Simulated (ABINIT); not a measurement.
# GeS (Pnma): G0W0 with ABINIT, start to end, part 2 of 3

How does a plane-wave GW calculation on GeS (Pnma) run from the first input to the gap?

ABINIT 10.8.3; PBE and many-body steps on it, plane waves. Known limits of the many-body steps: not at the basis limit; no spin-orbit coupling; coarse k mesh.

So far. Step 2 (Ground state): The gap is direct, at Γ.

## 3. Bands along the symmetry lines

Level of this step: DFT, PBE, plane waves, norm-conserving pseudopotentials (ABINIT).

The cheap functional maps the bands first; the places of the edges decide which points the dearer methods must see.

Contents of run.abi:

```
acell 3*1.0 Angstrom
rprim 
  10.481000000000 0.000000000000 0.000000000000
  0.000000000000 3.646000000000 0.000000000000
  0.000000000000 0.000000000000 4.299000000000
ntypat 2
znucl 32 16
natom 8
typat 1 1 1 1 2 2 2 2
xred 
  0.122100000000 0.250000000000 0.127700000000
  0.377900000000 0.750000000000 0.627700000000
  0.622100000000 0.250000000000 0.372300000000
  0.877900000000 0.750000000000 0.872300000000
  0.849500000000 0.250000000000 0.502300000000
  0.650500000000 0.750000000000 0.002300000000
  0.349500000000 0.250000000000 0.997700000000
  0.150500000000 0.750000000000 0.497700000000
pp_dirpath "pseudos"
pseudos "Ge.upf, S.upf"
ecut 56
iscf -2
irdden 1
kptopt 0
nkpt 40
kpt 
  0.00000000 0.00000000 0.00000000
  0.16666667 0.00000000 0.00000000
  0.33333333 0.00000000 0.00000000
  0.50000000 0.00000000 0.00000000
  0.50000000 0.16666667 0.00000000
  0.50000000 0.33333333 0.00000000
  0.50000000 0.50000000 0.00000000
  0.33333333 0.50000000 0.00000000
  0.16666667 0.50000000 0.00000000
  0.00000000 0.50000000 0.00000000
  0.00000000 0.33333333 0.00000000
  0.00000000 0.16666667 0.00000000
  0.00000000 0.00000000 0.00000000
  0.00000000 0.00000000 0.16666667
  0.00000000 0.00000000 0.33333333
  0.00000000 0.00000000 0.50000000
  0.16666667 0.00000000 0.50000000
  0.33333333 0.00000000 0.50000000
  0.50000000 0.00000000 0.50000000
  0.50000000 0.16666667 0.50000000
  0.50000000 0.33333333 0.50000000
  0.50000000 0.50000000 0.50000000
  0.33333333 0.50000000 0.50000000
  0.16666667 0.50000000 0.50000000
  0.00000000 0.50000000 0.50000000
  0.00000000 0.33333333 0.50000000
  0.00000000 0.16666667 0.50000000
  0.00000000 0.00000000 0.50000000
  0.50000000 0.00000000 0.00000000
  0.50000000 0.00000000 0.16666667
  0.50000000 0.00000000 0.33333333
  0.50000000 0.00000000 0.50000000
  0.00000000 0.50000000 0.00000000
  0.00000000 0.50000000 0.16666667
  0.00000000 0.50000000 0.33333333
  0.00000000 0.50000000 0.50000000
  0.50000000 0.50000000 0.00000000
  0.50000000 0.50000000 0.16666667
  0.50000000 0.50000000 0.33333333
  0.50000000 0.50000000 0.50000000
istwfk *1
nband 63
nbdbuf 2
tolwfr 1e-08
nstep 40
prtwf 0
prtvol 0
indata_prefix "in"
outdata_prefix "out"
tmpdata_prefix "tmp"
```

The run is started by

```bash
OMP_NUM_THREADS=1 mpirun -n 8 abinit run.abi > log
```

Numbers of over 12 decimals in the logs are rounded to 6 here.

The program printed:

```text
.Version 10.8.3 of ABINIT. v10.8.2 released Aug 2026.

 Symmetries : space group Pn m a (# 62); Bravais oP (primitive ortho.)
[... echo of the input left out ...]
== DATASET  1 ==================================================================
-   mpi_nproc: 8, omp_nthreads: 1 (-1 if OMP is not activated)

--- !DatasetInfo
iteration_state: {dtset: 1, }
dimensions: {natom: 8, nkpt: 40, mband: 63, nsppol: 1, nspinor: 1, nspden: 1, mpw: 22250, }
cutoff_energies: {ecut:  56.0, pawecutdg:  -1.0, }
electrons: {nelect:   1.12000000E+02, charge:   0.00000000E+00, occopt:   1.00000000E+00, tsmear:   1.00000000E-02, }

 Real(R)+Recip(G) space primitive vectors, cartesian coordinates (Bohr,Bohr^-1):
 R(1)= 19.8062195  0.0000000  0.0000000  G(1)=  0.0504892  0.0000000  0.0000000
 R(2)=  0.0000000  6.8899415  0.0000000  G(2)=  0.0000000  0.1451391  0.0000000
 R(3)=  0.0000000  0.0000000  8.1239326  G(3)=  0.0000000  0.0000000  0.1230931
 Unit cell volume ucvol=  1.1086218E+03 bohr^3
 Angles (23,13,12)=  9.00000000E+01  9.00000000E+01  9.00000000E+01 degrees

 getcut: wavevector=  0.0000  0.0000  0.0000  ngfft= 135  48  60
         ecut(hartree)=     56.000   => boxcut(ratio)=   2.00837

--- Pseudopotential description ------------------------------------------------
- Ge Generated using ONCVPSP code by D. R. Hamann
- 32.00000  22.00000  171031                  znucl, zion, pspdat
12 -101130 2 -1 1560                          pspcod,pspxc,lmax,lloc,mmax
     nproj     2     2     2
  pspatm : epsatm=   22.66992952
         --- l  ekb(1:nproj) -->
             0    4.432229   -1.788817
             1   -6.573700   -1.731423
             2  -11.325254   -4.034754
 pspatm: atomic psp has been read  and splines computed

- S Generated using ONCVPSP code by D. R. Hamann
- 16.00000   6.00000  220131                  znucl, zion, pspdat
12 -101130 2 -1 1148                          pspcod,pspxc,lmax,lloc,mmax
     nproj     2     2     2
  pspatm : epsatm=    9.04179067
         --- l  ekb(1:nproj) -->
[...]
pspatm: atomic psp has been read  and splines computed

--------------------------------------------------------------------------------

================================================================================
 prteigrs : about to open file out_EIG
 Non-SCF case, kpt    1 (  0.00000  0.00000  0.00000), residuals and eigenvalues=
  3.61E-09  3.95E-09  2.68E-09  2.77E-09  5.10E-09  4.15E-09  2.03E-09  5.61E-09
  9.75E-09  3.84E-09  4.62E-09  5.92E-09  6.24E-09  5.79E-09  5.39E-09  2.25E-09
  3.50E-09  3.12E-09  8.19E-09  7.36E-09  4.46E-09  6.13E-09  4.28E-09  8.38E-09
[...]
4.00E-09  7.03E-09  3.94E-09  4.25E-09  8.65E-09  6.04E-09  1.74E-07
 -5.8106E+00 -5.8106E+00 -5.8106E+00 -5.8106E+00 -3.8685E+00 -3.8685E+00
 -3.8685E+00 -3.8685E+00 -3.8682E+00 -3.8682E+00 -3.8682E+00 -3.8682E+00
[...]
--- !ResultsGS
iteration_state: {dtset: 1, }
comment   : Summary of ground state results
lattice_vectors:
- [ 19.8062195,   0.0000000,   0.0000000, ]
- [  0.0000000,   6.8899415,   0.0000000, ]
- [  0.0000000,   0.0000000,   8.1239326, ]
lattice_lengths: [  19.80622,    6.88994,    8.12393, ]
lattice_angles: [ 90.000,  90.000,  90.000, ] # degrees, (23, 13, 12)
lattice_volume:   1.1086218E+03
convergence: {deltae:  0.000E+00, res2:  0.000E+00, residm:  9.994E-09, diffor:  0.000E+00, }
etotal    :  -1.16267184E+03
entropy   :   0.00000000E+00
fermie    :   1.99302832E-01
cartesian_stress_tensor: null
pressure_GPa: null
xred      :
- [  1.2210E-01,   2.5000E-01,   1.2770E-01, Ge]
- [  3.7790E-01,   7.5000E-01,   6.2770E-01, Ge]
- [  6.2210E-01,   2.5000E-01,   3.7230E-01, Ge]
- [  8.7790E-01,   7.5000E-01,   8.7230E-01, Ge]
- [  8.4950E-01,   2.5000E-01,   5.0230E-01,  S]
- [  6.5050E-01,   7.5000E-01,   2.3000E-03,  S]
- [  3.4950E-01,   2.5000E-01,   9.9770E-01,  S]
- [  1.5050E-01,   7.5000E-01,   4.9770E-01,  S]
cartesian_forces: null
force_length_stats: {min: null, max: null, mean: null, }

 Integrated electronic density in atomic spheres:
 ------------------------------------------------
 Atom  Sphere_radius  Integrated_density
[...]
================================================================================

 ----iterations are completed or convergence reached----

 Mean square residual over all n,k,spin=   53.474E-10; max=  99.935E-10
 reduced coordinates (array xred) for    8 atoms
[...]
0.349500000000      0.250000000000      0.997700000000
       0.150500000000      0.750000000000      0.497700000000

 cartesian coordinates (angstrom) at end:
    1      1.279730     0.911500     0.548982
    2      3.960770     2.734500     2.698482
    3      6.520230     0.911500     1.600518
[...]
7      3.663110     0.911500     4.289112
    8      1.577390     2.734500     2.139612
 length scales=  1.889726125908  1.889726125908  1.889726125908 bohr
              =  1.000000000000  1.000000000000  1.000000000000 angstroms
 prteigrs : about to open file out_EIG
 Eigenvalues (hartree) for nkpt=  40  k points:
 kpt#   1, nband= 63, wtk=  1.00000, kpt=  0.0000  0.0000  0.0000 (reduced coord)
[...]
kpt#   2, nband= 63, wtk=  1.00000, kpt=  0.1667  0.0000  0.0000 (reduced coord)
[...]
kpt#   3, nband= 63, wtk=  1.00000, kpt=  0.3333  0.0000  0.0000 (reduced coord)
[...]
kpt#  39, nband= 63, wtk=  1.00000, kpt=  0.5000  0.5000  0.3333 (reduced coord)
[...]
0.30833    0.30833    0.30833    0.30833    0.34690    0.34690    0.34690
 kpt#  40, nband= 63, wtk=  1.00000, kpt=  0.5000  0.5000  0.5000 (reduced coord)
[...]
-0.09510   -0.09510   -0.09510   -0.09510    0.02444    0.02444    0.02444    0.02444
   0.04652    0.04652    0.04652    0.04652    0.14655    0.14655    0.14655    0.14655
   0.30393    0.30393    0.30393    0.30393    0.37864    0.37864    0.37864

== END DATASET(S) ==============================================================
================================================================================

 -outvars: echo values of variables after computation  --------
            nband          63
             nkpt          40
          spgroup          62
 [... the other variables as echoed above ...]

 Calculation completed.
```

It took 4.1 min on 8 MPI ranks of Arm Neoverse V2, shared host; peak memory 1.8 GiB; 33 min of CPU time.

This step gave:

```yaml
gap: 1.131 eV
k_of_the_valence_top: 0, 0, 0
k_of_the_conduction_bottom: 0, 0, 0
least_direct_gap: 1.131 eV
```

The gap is 1.131 eV, as in the run before at this level.

Electronic bands along the path, in eV, zero at the top of the highest filled band:

| point | band 53 | band 54 | band 55 | band 56 | band 57 | band 58 | band 59 | band 60 |
| --- | --- | --- | --- | --- | --- | --- | --- | --- |
| Γ | -1.66 | -0.85 | -0.84 | 0.00 | 1.13 | 2.58 | 2.79 | 3.06 |
| X | -1.90 | -1.90 | -0.36 | -0.36 | 2.42 | 2.42 | 2.63 | 2.63 |
| S | -1.48 | -1.48 | -1.48 | -1.48 | 1.84 | 1.84 | 1.84 | 1.84 |
| Y | -1.45 | -1.45 | -1.11 | -1.11 | 1.56 | 1.56 | 1.60 | 1.60 |
| Γ | -1.66 | -0.85 | -0.84 | 0.00 | 1.13 | 2.58 | 2.79 | 3.06 |
| Z | -0.95 | -0.95 | -0.18 | -0.18 | 1.74 | 1.74 | 2.61 | 2.61 |
| U | -0.73 | -0.73 | -0.21 | -0.21 | 1.72 | 1.72 | 2.47 | 2.47 |
| R | -1.44 | -1.44 | -1.44 | -1.44 | 2.85 | 2.85 | 2.85 | 2.85 |
| T | -2.17 | -2.17 | -1.38 | -1.38 | 3.16 | 3.16 | 3.33 | 3.33 |
| Z | -0.95 | -0.95 | -0.18 | -0.18 | 1.74 | 1.74 | 2.61 | 2.61 |
| jump to X | -1.90 | -1.90 | -0.36 | -0.36 | 2.42 | 2.42 | 2.63 | 2.63 |
| U | -0.73 | -0.73 | -0.21 | -0.21 | 1.72 | 1.72 | 2.47 | 2.47 |
| jump to Y | -1.45 | -1.45 | -1.11 | -1.11 | 1.56 | 1.56 | 1.60 | 1.60 |
| T | -2.17 | -2.17 | -1.38 | -1.38 | 3.16 | 3.16 | 3.33 | 3.33 |
| jump to S | -1.48 | -1.48 | -1.48 | -1.48 | 1.84 | 1.84 | 1.84 | 1.84 |
| R | -1.44 | -1.44 | -1.44 | -1.44 | 2.85 | 2.85 | 2.85 | 2.85 |

## 4. Empty states on the mesh, 1×4×4 mesh, 156 bands

The sums over transitions need many empty states on a uniform mesh; this step solves for them.

Contents of run.abi:

```
acell 3*1.0 Angstrom
rprim 
  10.481000000000 0.000000000000 0.000000000000
  0.000000000000 3.646000000000 0.000000000000
  0.000000000000 0.000000000000 4.299000000000
ntypat 2
znucl 32 16
natom 8
typat 1 1 1 1 2 2 2 2
xred 
  0.122100000000 0.250000000000 0.127700000000
  0.377900000000 0.750000000000 0.627700000000
  0.622100000000 0.250000000000 0.372300000000
  0.877900000000 0.750000000000 0.872300000000
  0.849500000000 0.250000000000 0.502300000000
  0.650500000000 0.750000000000 0.002300000000
  0.349500000000 0.250000000000 0.997700000000
  0.150500000000 0.750000000000 0.497700000000
pp_dirpath "pseudos"
pseudos "Ge.upf, S.upf"
ecut 56
ngkpt 1 4 4
nshiftk 1
shiftk 0 0 0
kptopt 1
chksymbreak 0
iscf -2
irdden 1
istwfk *1
nband 156
nbdbuf 14
tolwfr 1e-09
nstep 60
prtvol 0
indata_prefix "in"
outdata_prefix "out"
tmpdata_prefix "tmp"
```

The program printed:

```text
.Version 10.8.3 of ABINIT. v10.8.2 released Aug 2026.

 Symmetries : space group Pn m a (# 62); Bravais oP (primitive ortho.)
[... echo of the input left out ...]
== DATASET  1 ==================================================================
-   mpi_nproc: 8, omp_nthreads: 1 (-1 if OMP is not activated)
-    --> not optimal distribution: autoparal keyword recommended in input file <--

--- !DatasetInfo
iteration_state: {dtset: 1, }
dimensions: {natom: 8, nkpt: 9, mband: 156, nsppol: 1, nspinor: 1, nspden: 1, mpw: 22228, }
cutoff_energies: {ecut:  56.0, pawecutdg:  -1.0, }
electrons: {nelect:   1.12000000E+02, charge:   0.00000000E+00, occopt:   1.00000000E+00, tsmear:   1.00000000E-02, }

 Real(R)+Recip(G) space primitive vectors, cartesian coordinates (Bohr,Bohr^-1):
 R(1)= 19.8062195  0.0000000  0.0000000  G(1)=  0.0504892  0.0000000  0.0000000
 R(2)=  0.0000000  6.8899415  0.0000000  G(2)=  0.0000000  0.1451391  0.0000000
 R(3)=  0.0000000  0.0000000  8.1239326  G(3)=  0.0000000  0.0000000  0.1230931
 Unit cell volume ucvol=  1.1086218E+03 bohr^3
 Angles (23,13,12)=  9.00000000E+01  9.00000000E+01  9.00000000E+01 degrees

 getcut: wavevector=  0.0000  0.0000  0.0000  ngfft= 135  48  60
         ecut(hartree)=     56.000   => boxcut(ratio)=   2.00837

--- Pseudopotential description ------------------------------------------------
- Ge Generated using ONCVPSP code by D. R. Hamann
- 32.00000  22.00000  171031                  znucl, zion, pspdat
12 -101130 2 -1 1560                          pspcod,pspxc,lmax,lloc,mmax
     nproj     2     2     2
  pspatm : epsatm=   22.66992952
         --- l  ekb(1:nproj) -->
             0    4.432229   -1.788817
             1   -6.573700   -1.731423
             2  -11.325254   -4.034754
 pspatm: atomic psp has been read  and splines computed

- S Generated using ONCVPSP code by D. R. Hamann
- 16.00000   6.00000  220131                  znucl, zion, pspdat
12 -101130 2 -1 1148                          pspcod,pspxc,lmax,lloc,mmax
     nproj     2     2     2
  pspatm : epsatm=    9.04179067
         --- l  ekb(1:nproj) -->
[...]
pspatm: atomic psp has been read  and splines computed

--------------------------------------------------------------------------------

================================================================================
 prteigrs : about to open file out_EIG
 Non-SCF case, kpt    1 (  0.00000  0.00000  0.00000), residuals and eigenvalues=
  6.57E-10  6.79E-10  6.25E-10  7.86E-10  3.01E-10  3.18E-10  3.10E-10  3.17E-10
  3.38E-10  3.67E-10  3.20E-10  2.87E-10  2.87E-10  2.79E-10  3.65E-10  2.86E-10
  5.42E-10  5.79E-10  4.15E-10  5.75E-10  4.07E-10  4.84E-10  4.36E-10  1.55E-10
[...]
1.50E-05  3.98E-05  7.47E-05  9.22E-05
 -5.8106E+00 -5.8106E+00 -5.8106E+00 -5.8106E+00 -3.8685E+00 -3.8685E+00
 -3.8685E+00 -3.8685E+00 -3.8682E+00 -3.8682E+00 -3.8682E+00 -3.8682E+00
 -3.8666E+00 -3.8666E+00 -3.8666E+00 -3.8666E+00 -6.9847E-01 -6.9836E-01
[...]
1.3734E+00  1.3768E+00  1.3821E+00  1.3894E+00  1.3998E+00  1.4056E+00
  1.4149E+00  1.4263E+00  1.4303E+00  1.4469E+00  1.4490E+00  1.4632E+00
 prteigrs : prtvol=0 or 1, do not print more k-points.

--- !ResultsGS
iteration_state: {dtset: 1, }
comment   : Summary of ground state results
lattice_vectors:
- [ 19.8062195,   0.0000000,   0.0000000, ]
- [  0.0000000,   6.8899415,   0.0000000, ]
- [  0.0000000,   0.0000000,   8.1239326, ]
lattice_lengths: [  19.80622,    6.88994,    8.12393, ]
lattice_angles: [ 90.000,  90.000,  90.000, ] # degrees, (23, 13, 12)
lattice_volume:   1.1086218E+03
convergence: {deltae:  0.000E+00, res2:  0.000E+00, residm:  9.981E-10, diffor:  0.000E+00, }
etotal    :  -1.16267184E+03
entropy   :   0.00000000E+00
fermie    :   1.99302832E-01
cartesian_stress_tensor: null
pressure_GPa: null
xred      :
- [  1.2210E-01,   2.5000E-01,   1.2770E-01, Ge]
- [  3.7790E-01,   7.5000E-01,   6.2770E-01, Ge]
- [  6.2210E-01,   2.5000E-01,   3.7230E-01, Ge]
- [  8.7790E-01,   7.5000E-01,   8.7230E-01, Ge]
- [  8.4950E-01,   2.5000E-01,   5.0230E-01,  S]
- [  6.5050E-01,   7.5000E-01,   2.3000E-03,  S]
- [  3.4950E-01,   2.5000E-01,   9.9770E-01,  S]
- [  1.5050E-01,   7.5000E-01,   4.9770E-01,  S]
cartesian_forces: null
force_length_stats: {min: null, max: null, mean: null, }

 Integrated electronic density in atomic spheres:
 ------------------------------------------------
 Atom  Sphere_radius  Integrated_density
[...]
================================================================================

 ----iterations are completed or convergence reached----

 Mean square residual over all n,k,spin=   49.987E-11; max=  99.814E-11
 reduced coordinates (array xred) for    8 atoms
[...]
0.349500000000      0.250000000000      0.997700000000
       0.150500000000      0.750000000000      0.497700000000

 cartesian coordinates (angstrom) at end:
    1      1.279730     0.911500     0.548982
    2      3.960770     2.734500     2.698482
[...]
8      1.577390     2.734500     2.139612
 length scales=  1.889726125908  1.889726125908  1.889726125908 bohr
              =  1.000000000000  1.000000000000  1.000000000000 angstroms
 prteigrs : about to open file out_EIG
 Eigenvalues (hartree) for nkpt=   9  k points:
 kpt#   1, nband=156, wtk=  0.06250, kpt=  0.0000  0.0000  0.0000 (reduced coord)
[...]
1.31815    1.32591    1.33481    1.34073    1.35334    1.35787    1.36008    1.36621
   1.37344    1.37680    1.38207    1.38945    1.39975    1.40556    1.41486    1.42633
   1.43027    1.44695    1.44896    1.46322
 prteigrs : prtvol=0 or 1, do not print more k-points.

== END DATASET(S) ==============================================================
================================================================================

 -outvars: echo values of variables after computation  --------
            nband         156
             nkpt           9
          spgroup          62
 [... the other variables as echoed above ...]

 Calculation completed.
```

Run time: 4.4 min. Hardware: 8 MPI ranks; peak memory 1.3 GiB; 35 min of CPU time.

Numbers from this step:

```
gap                                                           : 1.131 eV
k of the valence top                                          : 0, 0, 0
k of the conduction bottom                                    : 0, 0, 0
least direct gap                                              : 1.131 eV
k points computed                                             : 9
lowest point of the top converged band, above the valence top : 28.70 eV
```

On this mesh the gap is 1.131 eV.

## 5. Screening, 1×4×4 mesh, 142 bands, screening to 95.2 eV

The RPA dielectric matrix is built and inverted for each q.

This step: RPA screening on PBE, plane waves, norm-conserving pseudopotentials.

Changes to run.abi since step 4:

```diff
@@ -26,10 +26,11 @@
 chksymbreak 0
-iscf -2
-irdden 1
 istwfk *1
-nband 156
-nbdbuf 14
-tolwfr 1e-09
-nstep 60
-prtvol 0
+occopt 1
+irdwfk 1
+optdriver 3
+nband 142
+ecuteps 3.5
+inclvkb 2
+awtr 1
+symchi 1
 indata_prefix "in"
@@ -37 +38,2 @@
 tmpdata_prefix "tmp"
+gwmem 10
```

The program printed:

```text
.Version 10.8.3 of ABINIT. v10.8.2 released Aug 2026.

 Symmetries : space group Pn m a (# 62); Bravais oP (primitive ortho.)
[... echo of the input left out ...]
== DATASET  1 ==================================================================
-   mpi_nproc: 8, omp_nthreads: 1 (-1 if OMP is not activated)

--- !DatasetInfo
iteration_state: {dtset: 1, }
dimensions: {natom: 8, nkpt: 9, mband: 142, nsppol: 1, nspinor: 1, nspden: 1, mpw: 22228, }
cutoff_energies: {ecut:  56.0, pawecutdg:  -1.0, }
electrons: {nelect:   1.12000000E+02, charge:   0.00000000E+00, occopt:   1.00000000E+00, tsmear:   1.00000000E-02, }

 SCREENING: Calculation of the susceptibility and dielectric matrices

 Based on a program developped by R.W. Godby, V. Olevano, G. Onida, and L. Reining.
 Incorporated in ABINIT by V. Olevano, G.-M. Rignanese, and M. Torrent.
.Using double precision arithmetic ; gwpc =  8

[... cell and pseudopotentials left out ...]
--------------------------------------------------------------------------------

 ==== K-mesh for the wavefunctions ====
 Number of points in the irreducible wedge :     9
[... list of points left out ...]
 Together with  8 symmetry operations and time-reversal symmetry
 yields    16 points in the full Brillouin Zone.

 ==== Q-mesh for the screening function ====
 Number of points in the irreducible wedge :     9
[... list of points left out ...]
 Together with  8 symmetry operations and time-reversal symmetry
 yields    16 points in the full Brillouin Zone.

 setmesh: FFT mesh size selected  =    90x   30x   36
          total number of points  =        97200

 vcoul_init : cutoff-mode = AUXILIARY_FUNCTION
 q-points for optical limit:   1
     1)      0.000010    0.000020    0.000030

- screening: taking advantage of time-reversal symmetry
- Maximum band index for partially occupied states nbvw = 56
- Remaining bands to be divided among processors   nbcw = 86
- Number of bands treated by each node ~10

 Number of electrons calculated from density =  112.0000; Expected =  112.0000
 average of density, n =  0.101026
 r_s =    1.3320
 omega_plasma =   30.6601 [eV]

 calculating chi0 at frequencies [eV] :
  1    0.000000E+00    0.000000E+00
  2    0.000000E+00    3.066005E+01

--------------------------------------------------------------------------------
  q-point number  1        q = ( 0.000000, 0.000000, 0.000000) [r.l.u.]
--------------------------------------------------------------------------------
[... chi0 elements left out ...]
 For q-point:  0.000010 0.000020 0.000030
  dielectric constant =  11.8085
  dielectric constant without local fields =  13.6653

  Average fulfillment of the sum rule on Im[epsilon] for q-point    1 :     29.08  [%]
[... wings left out ...]
  q-point number  2        q = ( 0.000000, 0.250000, 0.000000) [r.l.u.]
--------------------------------------------------------------------------------
[... chi0 elements left out ...]
  Average fulfillment of the sum rule on Im[epsilon] for q-point    2 :     30.74  [%]

 [... 7 further q-points ...]
```

Run time: 5.2 min. Hardware: 8 MPI ranks; peak memory 4 GiB.

This step gave:

```yaml
eps_infinity_with_local_fields_on_this_mesh_along_the_program_s_q_direction: 11.81
the_same_without_local_fields: 13.67
plasma_frequency: 30.66 eV
plane_waves_in_the_screening_matrix: 351
```

Local fields lower ε∞ by 14 %. On a Γ-centred mesh this coarse the value itself is usually too large, while a short band sum pulls it down.

(Continued in part 3 of 3.)

[Paths, hosts, dates, memory and timing lines, banners, echoed tables and standing remarks are left out of the program output.]

[Logs are printed without paths, hosts, clocks, repeated set-up lines and the standing remarks that a program may print on its own settings, such as how far it seeks lower states.]

[Runs of the session that timed out or met a known fault of the program may be left out.]

[Hosts, paths, dates, database ids (printed as entryN), source tags and the programs' standing remarks are cut or masked in the printed files.]

[G0W0 gaps are taken among the corrected bands and points alone; a level outside them can change the order at an edge.]

[Where the unnamed code stands beside ABINIT at settings called matched, ABINIT's density can come from a denser mesh and the files from another edition; pairs whose starting gaps differed by over 0.03 eV were left out, so agreement reads better than it is.]
